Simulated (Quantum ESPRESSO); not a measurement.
# The (001) face of ScSi2 (slab Sc3Si4): surface electronic structure, part 4 of 7

Wanted: the bands by layer, the work function or ionisation potential, and valence spectra of the (001) face of ScSi2 (slab Sc3Si4).

Quantum ESPRESSO 7.5; DFT, PBE, plane waves, ultrasoft GBRV pseudopotentials, scalar-relativistic.

So far, work function, upper face (eV): step 5 (planar potential and vacuum level) 3.83.

## Step 6: Bands by layer

The bands are solved at chosen points on the fixed potential, and their plane-wave coefficients give each state's share by layer.

The input, bands.in:

```
&control
  calculation = 'bands'
  prefix = 'pes'
  outdir = './tmp'
  pseudo_dir = './pp'
  verbosity = 'high'
/
&system
  ibrav = 0
  nat = 7
  ntyp = 2
  ecutwfc = 40.0
  ecutrho = 200.0
  occupations = 'smearing'
  nbnd = 33
  smearing = 'fd'
  degauss = 0.00367
/
&electrons
  conv_thr = 7e-09
  mixing_beta = 0.3
  electron_maxstep = 120
  mixing_mode = 'local-TF'
  diago_full_acc = .true.
/
ATOMIC_SPECIES
Sc 44.9559 sc_pbe_v1.uspp.F.UPF
Si 28.0850 si_pbe_v1.uspp.F.UPF
CELL_PARAMETERS angstrom
 3.660000190 0.000000000 0.000000000
 -1.830000090 3.169651660 0.000000000
 0.000000000 0.000000000 21.740002160
ATOMIC_POSITIONS crystal
Sc 0.000000000 0.000000000 0.671576370
Si 0.333333330 0.666666670 0.588807560
Si 0.666666670 0.333333330 0.588807560
Sc 0.000000000 0.000000000 0.500000000
Si 0.333333330 0.666666670 0.411192440
Si 0.666666670 0.333333330 0.411192440
Sc 0.000000000 0.000000000 0.328423630
K_POINTS crystal
48
 0.33333333 0.33333333 0.00000000 1
 0.31666667 0.31666667 0.00000000 1
 0.30000000 0.30000000 0.00000000 1
 0.28333333 0.28333333 0.00000000 1
 0.26666667 0.26666667 0.00000000 1
 0.25000000 0.25000000 0.00000000 1
 ! [... 40 more points ...]
 0.36666667 0.26666667 0.00000000 1
 0.35000000 0.30000000 0.00000000 1
```

Started as:

```
$ OMP_NUM_THREADS=1 mpirun -n 8 pw.x -nk 8 -in bands.in > bands.out
```

What it wrote:

```text
[banner, memory and clock lines left out]
Program PWSCF v.7.5 starts

          URL

     Atomic positions and unit cell read from directory:
     ./tmp/pes.save/

     Message from routine setup:
     using ibrav=0 with symmetry is DISCOURAGED, use correct ibrav instead

     G-vector sticks info

     bravais-lattice index     =            0
     lattice parameter (alat)  =       6.9164  a.u.
     unit-cell volume          =    1701.9580 (a.u.)^3
     number of atoms/cell      =            7
     number of atomic types    =            2
     number of electrons       =        49.00
     number of Kohn-Sham states=           33
     kinetic-energy cutoff     =      40.0000  Ry
     charge density cutoff     =     200.0000  Ry
     Exchange-correlation= SLA  PW   PBE  PBE
                           (   1   4   3   4   0   0   0)

     celldm(1)=   6.916398  celldm(2)=   0.000000  celldm(3)=   0.000000
     celldm(4)=   0.000000  celldm(5)=   0.000000  celldm(6)=   0.000000

     crystal axes: (cart. coord. in units of alat)
               a(1) = (   1.000000   0.000000   0.000000 )
               a(2) = (  -0.500000   0.866025   0.000000 )
               a(3) = (   0.000000   0.000000   5.939891 )

     reciprocal axes: (cart. coord. in units 2 pi/alat)
               b(1) = (  1.000000  0.577351 -0.000000 )
               b(2) = (  0.000000  1.154701  0.000000 )
               b(3) = (  0.000000 -0.000000  0.168353 )

     PseudoPot. # 1 for Sc read from file:
     ./pp/sc_pbe_v1.uspp.F.UPF
     Pseudo is Ultrasoft + core correction, Zval = 11.0
     Generated by new atomic code, or converted to UPF format
     Using radial grid of  849 points,  6 beta functions with:
                l(1) =   0
                l(2) =   0
                l(3) =   1
                l(4) =   1
                l(5) =   2
                l(6) =   2
     Q(r) pseudized with  6 coefficients,  rinner =    1.200   1.200   1.200
                                                       1.200   1.200

     PseudoPot. # 2 for Si read from file:
     ./pp/si_pbe_v1.uspp.F.UPF
     Pseudo is Ultrasoft + core correction, Zval =  4.0
     Generated by new atomic code, or converted to UPF format
     Using radial grid of  899 points,  6 beta functions with:
                l(1) =   0
                l(2) =   0
                l(3) =   1
                l(4) =   1
                l(5) =   2
                l(6) =   2
     Q(r) pseudized with  8 coefficients,  rinner =    0.900   0.900   0.900
                                                       0.900   0.900

     atomic species   valence    mass     pseudopotential
     Sc               11.00    44.95590     Sc( 1.00)
     Si                4.00    28.08500     Si( 1.00)

     24 Sym. Ops., with inversion, found

                                    s                        frac. trans.

      isym =  1     identity

 cryst.   s( 1) = (     1          0          0      )
                  (     0          1          0      )
                  (     0          0          1      )

 cart.    s( 1) = (  1.0000000  0.0000000  0.0000000 )
                  (  0.0000000  1.0000000  0.0000000 )
                  (  0.0000000  0.0000000  1.0000000 )

      isym =  2     180 deg rotation - cart. axis [0,0,1]

 cryst.   s( 2) = (    -1          0          0      )
                  (     0         -1          0      )
                  (     0          0          1      )

 cart.    s( 2) = ( -1.0000000 -0.0000000  0.0000000 )
                  (  0.0000000 -1.0000000  0.0000000 )
                  (  0.0000000  0.0000000  1.0000000 )

      isym =  3     180 deg rotation - cart. axis [0,1,0]

 cryst.   s( 3) = (    -1          0          0      )
                  (     1          1          0      )
                  (     0          0         -1      )

 cart.    s( 3) = ( -1.0000000  0.0000000  0.0000000 )
                  (  0.0000000  1.0000000  0.0000000 )
                  (  0.0000000  0.0000000 -1.0000000 )

      isym =  4     180 deg rotation - cart. axis [1,0,0]

 cryst.   s( 4) = (     1          0          0      )
                  (    -1         -1          0      )
                  (     0          0         -1      )

 cart.    s( 4) = (  1.0000000 -0.0000000  0.0000000 )
                  (  0.0000000 -1.0000000  0.0000000 )
                  (  0.0000000  0.0000000 -1.0000000 )

      isym =  5      60 deg rotation - cryst. axis [0,0,1]

 cryst.   s( 5) = (     1          1          0      )
[...]
cart.    s( 5) = (  0.5000000 -0.8660258  0.0000000 )
[...]
isym =  6      60 deg rotation - cryst. axis [0,0,-1]

 cryst.   s( 6) = (     0         -1          0      )
[...]
cart.    s( 6) = (  0.5000000  0.8660258  0.0000000 )
[...]
isym =  7     120 deg rotation - cryst. axis [0,0,1]

 cryst.   s( 7) = (     0          1          0      )
[...]
cart.    s( 7) = ( -0.5000000 -0.8660258  0.0000000 )
[...]
isym =  8     120 deg rotation - cryst. axis [0,0,-1]

 cryst.   s( 8) = (    -1         -1          0      )
[...]
cart.    s( 8) = ( -0.5000000  0.8660258  0.0000000 )
[...]
isym =  9     180 deg rotation - cryst. axis [1,-1,0]

 cryst.   s( 9) = (     0         -1          0      )
[...]
cart.    s( 9) = (  0.5000000 -0.8660258  0.0000000 )
[...]
isym = 10     180 deg rotation - cryst. axis [2,1,0]

 cryst.   s(10) = (     1          1          0      )
[...]
cart.    s(10) = (  0.5000000  0.8660258  0.0000000 )
[...]
isym = 11     180 deg rotation - cryst. axis [0,1,0]

 cryst.   s(11) = (    -1         -1          0      )
[...]
cart.    s(11) = ( -0.5000000 -0.8660258  0.0000000 )
[...]
isym = 12     180 deg rotation - cryst. axis [1,1,0]

 cryst.   s(12) = (     0          1          0      )
[...]
cart.    s(12) = ( -0.5000000  0.8660258  0.0000000 )
[...]
isym = 13     inversion

 cryst.   s(13) = (    -1          0          0      )
[...]
cart.    s(13) = ( -1.0000000 -0.0000000  0.0000000 )
[...]
isym = 14     inv. 180 deg rotation - cart. axis [0,0,1]

 cryst.   s(14) = (     1          0          0      )
[...]
cart.    s(14) = (  1.0000000  0.0000000  0.0000000 )
[...]
isym = 15     inv. 180 deg rotation - cart. axis [0,1,0]

 cryst.   s(15) = (     1          0          0      )
[...]
number of k points=    48  Fermi-Dirac smearing, width (Ry)=  0.0037
                       cart. coord. in units 2pi/alat
        k(    1) = (   0.3333333   0.5773505   0.0000000), wk =   0.0416667
        k(    2) = (   0.3166667   0.5484830   0.0000000), wk =   0.0416667
        k(    3) = (   0.3000000   0.5196155   0.0000000), wk =   0.0416667
        k(    4) = (   0.2833333   0.4907480   0.0000000), wk =   0.0416667
        k(    5) = (   0.2666667   0.4618804   0.0000000), wk =   0.0416667
        k(    6) = (   0.2500000   0.4330129   0.0000000), wk =   0.0416667
        k(    7) = (   0.2333333   0.4041454   0.0000000), wk =   0.0416667
        k(    8) = (   0.2166667   0.3752779   0.0000000), wk =   0.0416667
        k(    9) = (   0.2000000   0.3464103   0.0000000), wk =   0.0416667
        k(   10) = (   0.1833333   0.3175428   0.0000000), wk =   0.0416667
        k(   11) = (   0.1666667   0.2886753   0.0000000), wk =   0.0416667
        k(   12) = (   0.1500000   0.2598077   0.0000000), wk =   0.0416667
        k(   13) = (   0.1333333   0.2309402   0.0000000), wk =   0.0416667
        k(   14) = (   0.1166667   0.2020727   0.0000000), wk =   0.0416667
        k(   15) = (   0.1000000   0.1732052   0.0000000), wk =   0.0416667
        k(   16) = (   0.0833333   0.1443376   0.0000000), wk =   0.0416667
[...]
cryst. coord.
[...]
k(   41) = (   0.4666667   0.0666667   0.0000000), wk =   0.0416667
        k(   42) = (   0.4500000   0.1000000   0.0000000), wk =   0.0416667
        k(   43) = (   0.4333333   0.1333333   0.0000000), wk =   0.0416667
        k(   44) = (   0.4166667   0.1666667   0.0000000), wk =   0.0416667
        k(   45) = (   0.4000000   0.2000000   0.0000000), wk =   0.0416667
        k(   46) = (   0.3833333   0.2333333   0.0000000), wk =   0.0416667
        k(   47) = (   0.3666667   0.2666667   0.0000000), wk =   0.0416667
        k(   48) = (   0.3500000   0.3000000   0.0000000), wk =   0.0416667

     Dense  grid:    81317 G-vectors     FFT dimensions: (  32,  32, 192)

     Smooth grid:    58017 G-vectors     FFT dimensions: (  27,  27, 180)

     Dynamical RAM for                 wfc:       3.66 MB

     Dynamical RAM for     wfc (w. buffer):       3.66 MB

     Dynamical RAM for           str. fact:       2.48 MB

     Dynamical RAM for           local pot:       0.00 MB

     Dynamical RAM for          nlocal pot:      13.98 MB

     Dynamical RAM for                qrad:       2.27 MB

     Dynamical RAM for          rho,v,vnew:       8.22 MB

     Dynamical RAM for           G-vectors:       5.10 MB

     Dynamical RAM for          h,s,v(r/c):       0.20 MB

     Dynamical RAM for          <psi|beta>:       0.06 MB

     Dynamical RAM for                 psi:       7.32 MB

     Dynamical RAM for                hpsi:       7.32 MB

     Dynamical RAM for                spsi:       7.32 MB

     Dynamical RAM for      wfcinit/wfcrot:       7.35 MB

     Dynamical RAM for           addusdens:      30.55 MB

     Check: negative core charge=   -0.000002

     The potential is recalculated from file :
     ./tmp/pes.save/charge-density

     negative rho (up, down):  7.822E-04 0.000E+00
     Starting wfcs are   55 randomized atomic wfcs

     Band Structure Calculation
     Davidson diagonalization with overlap

     Computing kpt #:     1  of     6 on this pool

     Computing kpt #:     2  of     6 on this pool
     c_bands:  1 eigenvalues not converged

     Computing kpt #:     3  of     6 on this pool
     c_bands:  1 eigenvalues not converged

     Computing kpt #:     4  of     6 on this pool
     c_bands:  1 eigenvalues not converged

     Computing kpt #:     5  of     6 on this pool

     Computing kpt #:     6  of     6 on this pool

     ethr =  1.43E-11,  avg # of iterations = 89.0

     End of band structure calculation

          k = 0.3333 0.5774 0.0000 (  7227 PWs)   bands (ev):

   -46.5071 -46.5070 -46.0820 -25.2597 -25.2579 -25.1563 -25.1563 -25.1562
   -25.1562 -24.8032 -24.8016 -24.8016  -6.4156  -6.4156  -6.3488  -6.3488
    -3.7438  -3.2638   0.0546   0.0546   0.7939   0.7939   3.5744   3.5744
     3.8110   3.8110   4.7376   4.9223   5.0600   5.3077   5.3077   5.7938
     6.1968

          k = 0.3167 0.5485 0.0000 (  7275 PWs)   bands (ev):

   -46.5071 -46.5071 -46.0820 -25.2598 -25.2580 -25.1615 -25.1615 -25.1505
   -25.1504 -24.8075 -24.8033 -24.7951  -6.6483  -6.5807  -6.1954  -6.1194
    -3.7054  -3.2370  -0.0843   0.1812   0.6402   0.9483   3.5391   3.5653
     3.7809   3.8272   4.6945   4.9628   5.0488   5.3242   5.3420   5.8142
     6.1337

          k = 0.3000 0.5196 0.0000 (  7283 PWs)   bands (ev):

   -46.5072 -46.5072 -46.0822 -25.2601 -25.2583 -25.1656 -25.1655 -25.1445
   -25.1445 -24.8121 -24.8037 -24.7885  -6.9151  -6.8319  -5.9550  -5.8692
    -3.6014  -3.1629  -0.2572   0.3209   0.4787   1.1141   3.4808   3.5091
     3.7158   3.8523   4.5693   5.0058   5.0912   5.3546   5.4180   5.8838
     6.0687

          k = 0.2833 0.4907 0.0000 (  7265 PWs)   bands (ev):

   -46.5075 -46.5075 -46.0824 -25.2606 -25.2589 -25.1682 -25.1681 -25.1385
   -25.1385 -24.8151 -24.8044 -24.7818  -7.2005  -7.0931  -5.6945  -5.5985
    -3.4474  -3.0499  -0.4579   0.3119   0.4737   1.2900   3.3510   3.4853
     3.6233   3.8860   4.4068   4.9191   5.2709   5.3962   5.4685   6.0043
     6.0066

          k = 0.2667 0.4619 0.0000 (  7299 PWs)   bands (ev):

[...]
5.9299

          k = 0.2500 0.4330 0.0000 (  7311 PWs)   bands (ev):

[...]
5.8337

          k = 0.2333 0.4041 0.0000 (  7301 PWs)   bands (ev):

[...]
5.7204

          k = 0.2167 0.3753 0.0000 (  7299 PWs)   bands (ev):

[...]
5.6115

          k = 0.2000 0.3464 0.0000 (  7275 PWs)   bands (ev):

[...]
5.6611

          k = 0.1833 0.3175 0.0000 (  7287 PWs)   bands (ev):

[...]
5.7037

          k = 0.1667 0.2887 0.0000 (  7287 PWs)   bands (ev):

[...]
5.7108

          k = 0.1500 0.2598 0.0000 (  7271 PWs)   bands (ev):

[...]
5.5979

          k = 0.1333 0.2309 0.0000 (  7255 PWs)   bands (ev):

[...]
5.5004

          k = 0.1167 0.2021 0.0000 (  7243 PWs)   bands (ev):

[...]
5.3592

          k = 0.1000 0.1732 0.0000 (  7217 PWs)   bands (ev):

[...]
5.2248

          k = 0.0833 0.1443 0.0000 (  7201 PWs)   bands (ev):

[...]
5.1437

[...]
k = 0.4667 0.3464 0.0000 (  7279 PWs)   bands (ev):

[...]
5.9172

          k = 0.4500 0.3753 0.0000 (  7281 PWs)   bands (ev):

[...]
5.9409

          k = 0.4333 0.4041 0.0000 (  7283 PWs)   bands (ev):

[...]
5.9736

          k = 0.4167 0.4330 0.0000 (  7283 PWs)   bands (ev):

[...]
6.0140

          k = 0.4000 0.4619 0.0000 (  7293 PWs)   bands (ev):

[...]
6.0601

          k = 0.3833 0.4907 0.0000 (  7279 PWs)   bands (ev):

[...]
5.9924

          k = 0.3667 0.5196 0.0000 (  7287 PWs)   bands (ev):

   -46.5072 -46.5072 -46.0821 -25.2600 -25.2583 -25.1672 -25.1671 -25.1435
   -25.1434 -24.8139 -24.8036 -24.7873  -6.7943  -6.7439  -6.1122  -5.9821
    -3.5660  -3.1415  -0.1605   0.2179   0.5225   1.0616   3.3119   3.6548
     3.7752   3.8029   4.6593   5.0146   5.0684   5.3253   5.4090   5.8806
     5.9279

          k = 0.3500 0.5485 0.0000 (  7267 PWs)   bands (ev):

   -46.5071 -46.5071 -46.0820 -25.2598 -25.2580 -25.1619 -25.1618 -25.1502
   -25.1501 -24.8079 -24.8033 -24.7948  -6.6153  -6.5570  -6.2334  -6.1464
    -3.7005  -3.2342  -0.0593   0.1554   0.6516   0.9358   3.4879   3.6135
     3.8032   3.8063   4.7098   4.9593   5.0506   5.3075   5.3501   5.8142
     6.0928

     XML data file, pseudopotentials, collected wavefunctions

                                        0.00s GPU  (     666 calls)
```

Elapsed: 41 s, on 8 MPI ranks of Arm Neoverse V2, shared host.

A(k,E), total over k along the path and E. Zero: Fermi level.

Ten even steps from '_' (0.0 eV⁻¹) to '@' (8.1 eV⁻¹), each cell a mean:
```
##==::____::==**::::==++##**++----**@@##++++====--::::--++##
..::::::..__..==%%**::______..==**++++==--::::--::::--::..__
::::--======::....--************==##==......::====--::::::::
%%##++--====++--::::--==--==++----____..::--::....::++****%%
__..::------========--==**==--==::____::::______..::__....__
______..::..--**@@%%@@**==**##++======::::::::::..____..____
________..==::::______::--::..::++==..______________..______
______....__--::..________________..==--__________..________
____::..__..____..::::::::::::::::::::--==--..__::::::______
::::__....______________..____________..------==::____..::::
--::::________________..==::______________....________..::--
--::::..____________::##++**--..____________::==++==++==--==
..::__..::________==++::__::==----______..::::......::::::..
____..____::..__==::--______::..::====--..__::::::..________
______....__..++..--__________--..::--====++--::____________
________....==..----::......::--==______::::::--==__________
__________==::__::____......____::__..::__________--________
________--....==__________________==..____________..::______
____::--..__..::::..__________..::::..______________::::____
::::::______::______::::::::::..____::________________::::::
::::______::________________________....________________..::
________..::__________________________::____________________
```
Columns: k along the path (Å⁻¹) from 0 to 2.71; rows upwards: E (eV) from -7.7 to 1.61.

A(k,E), top over k along the path and E. Zero: Fermi level.

Ten even steps from '_' (0.00 eV⁻¹) to '@' (3.24 eV⁻¹), each cell a mean:
```
**==--____..==**::::==**##**++----**@@##++======--::::--++**
__....--::__..--%%##::______..==##++==--::..::::::::--::..__
--::--++++==::....--****++******==**--......--++++==--::::--
@@%%**====++++==::::--==--====----____..::==::....--++**%%@@
__..::==----======--::++**++::==..__..::--________..__....__
______..::..--++%%%%@@**==**##++==++==--::::..::..____..____
________..==::..______..::::..::++==..______________..______
______....__::::..________________..----__________..________
____..____..____..::::......::::......::==--..__::::..______
....____..______________..______________::::--==::____..::..
::....________________..==::______________..____________..::
::..::______________::##++**--..____________..--------::::::
__..__....________==++::__::==----________....______......__
____..____....__==::::______::..::====::..__........________
______..____..++..--__________--..::--======--::____________
__________..--..----..........::--______::::::--==__________
__________==..__::____......____::____..__________--________
________--..__--__________________--..____________..::______
____::--..__..::....__________....::..______________..::____
::::::______::______..........______::________________::::::
::::______::__________________________..________________..::
________..::__________________________::____________________
```
Columns: k along the path (Å⁻¹) from 0 to 2.71; rows upwards: E (eV) from -7.7 to 1.61.

A(k,E), middle over k along the path and E. Zero: Fermi level.

Values in eV⁻¹, 12 rows by 16 columns, each cell a mean:
```
0.52 0.16 0.12 0.53 0.57 0.23 0.30 0.25 0.42 0.68 0.94 0.70 0.60 0.35 0.36 0.55
0.21 0.26 0.25 0.13 0.23 0.72 0.97 0.92 0.64 0.62 0.17 0.11 0.09 0.12 0.15 0.20
0.11 0.30 0.30 0.38 0.68 0.64 0.23 0.40 0.61 0.15 0.15 0.12 0.09 0.12 0.12 0.11
0.01 0.02 0.30 0.62 0.38 0.26 0.45 0.38 0.35 0.48 0.06 0.03 0.05 0.06 0.11 0.01
0.04 0.23 0.32 0.33 0.30 0.31 0.31 0.31 0.32 0.41 0.57 0.14 0.06 0.22 0.14 0.03
0.47 0.43 0.18 0.01 0.01 0.03 0.11 0.06 0.02 0.02 0.21 0.52 0.23 0.07 0.16 0.48
0.77 0.27 0.11 0.01 0.03 0.22 0.31 0.29 0.13 0.02 0.02 0.25 0.74 0.74 0.89 0.81
0.04 0.36 0.18 0.15 0.17 0.15 0.01 0.08 0.12 0.26 0.30 0.31 0.37 0.33 0.13 0.03
0.01 0.02 0.30 0.24 0.25 0.16 0.13 0.13 0.25 0.09 0.33 0.27 0.15 0.09 0.01 0.01
0.00 0.02 0.12 0.31 0.31 0.02 0.02 0.02 0.10 0.45 0.14 0.01 0.01 0.07 0.05 0.00
0.05 0.10 0.03 0.12 0.17 0.36 0.36 0.38 0.33 0.12 0.03 0.00 0.00 0.00 0.08 0.05
0.07 0.01 0.08 0.05 0.01 0.01 0.02 0.02 0.01 0.01 0.09 0.00 0.00 0.00 0.00 0.07
```
Columns: k along the path (Å⁻¹) from 0 to 2.71; rows upwards: E (eV) from -7.7 to 1.61.

Peaks of A(k,E) at the labelled points: for each region the eleven nearest the zero at most, each over 6 % of that point's highest, and the highest may be left out; weight and spread sum the levels within three half widths or 0.3 eV, so near peaks share levels. Peaks of the spectral function, the first 40 of 78 rows:

| point | weight on | E (eV) | A (1/eV) | weight near the peak | rms spread of levels (eV) |
| --- | --- | --- | --- | --- | --- |
| K | total | -6.7 | 6.44 | 1 | 0 |
| K | total | -3.38 | 12.77 | 2 | 0 |
| K | total | -2.64 | 12.75 | 2 | 0 |
| K | total | 0.14 | 13.3 | 4 | 0.118 |
| K | total | 0.38 | 13.14 | 4 | 0.118 |
| K | total | 1.3 | 7.13 | 2 | 0.092 |
| K | total | 1.48 | 7.732 | 3 | 0.132 |
| K | total | 1.62 | 7.834 | 4 | 0.166 |
| K | top | -6.7 | 2.641 | 0.411 | 0 |
| K | top | -3.38 | 3.158 | 0.494 | 0 |
| K | top | -2.64 | 3.829 | 0.601 | 0 |
| K | top | 0.14 | 6.041 | 1.863 | 0.118 |
| K | top | 0.38 | 6.254 | 1.863 | 0.118 |
| K | top | 1.3 | 2.467 | 0.64 | 0.092 |
| K | top | 1.48 | 2.429 | 1.124 | 0.137 |
| K | top | 1.62 | 3.506 | 1.319 | 0.156 |
| K | middle | -7.18 | 0.419 | 0.065 | 0 |
| K | middle | -3.38 | 4.296 | 0.675 | 0 |
| K | middle | -2.64 | 2.506 | 0.392 | 0 |
| K | middle | 0.14 | 1.013 | 0.208 | 0.103 |
| K | middle | 0.38 | 0.387 | 0.208 | 0.103 |
| K | middle | 1.3 | 1.44 | 0.427 | 0.092 |
| K | middle | 1.48 | 1.604 | 0.433 | 0.095 |
| Γ | total | -6.72 | 6.349 | 1 | 0 |
| Γ | total | -5.2 | 6.353 | 1 | 0 |
| Γ | total | -3.34 | 12.97 | 2 | 0 |
| Γ | total | -2.96 | 12.94 | 2 | 0 |
| Γ | total | -2.18 | 6.388 | 1 | 0 |
| Γ | total | -0.96 | 12.95 | 2 | 0 |
| Γ | total | -0.64 | 6.974 | 1 | 0 |
| Γ | total | -0.22 | 13.43 | 3 | 0.073 |
| Γ | total | -0.08 | 7.746 | 3 | 0.073 |
| Γ | total | 0.5 | 18.64 | 3 | 0.009 |
| Γ | total | 1.44 | 16.12 | 3 | 0.024 |
| Γ | top | -6.72 | 1.66 | 0.261 | 0 |
| Γ | top | -5.2 | 2.251 | 0.354 | 0 |
| Γ | top | -3.34 | 4.744 | 0.73 | 0 |
| Γ | top | -2.96 | 5.435 | 0.843 | 0 |
| Γ | top | -2.18 | 2.249 | 0.351 | 0 |
| Γ | top | -0.96 | 4.226 | 0.648 | 0 |

[end of part 4 of 7]

[Logs are printed without paths, hosts, clocks, repeated set-up lines and the standing remarks that a program may print on its own settings, such as how far it seeks lower states.]

[Hosts, paths, dates, database ids (printed as entryN), source tags and the programs' standing remarks are cut or masked in the printed files.]

[Maps of the electrostatic potential energy from the unnamed code leave out the sawtooth potential of an applied field or a dipole correction, so their vacuum need not be flat; work functions include it.]
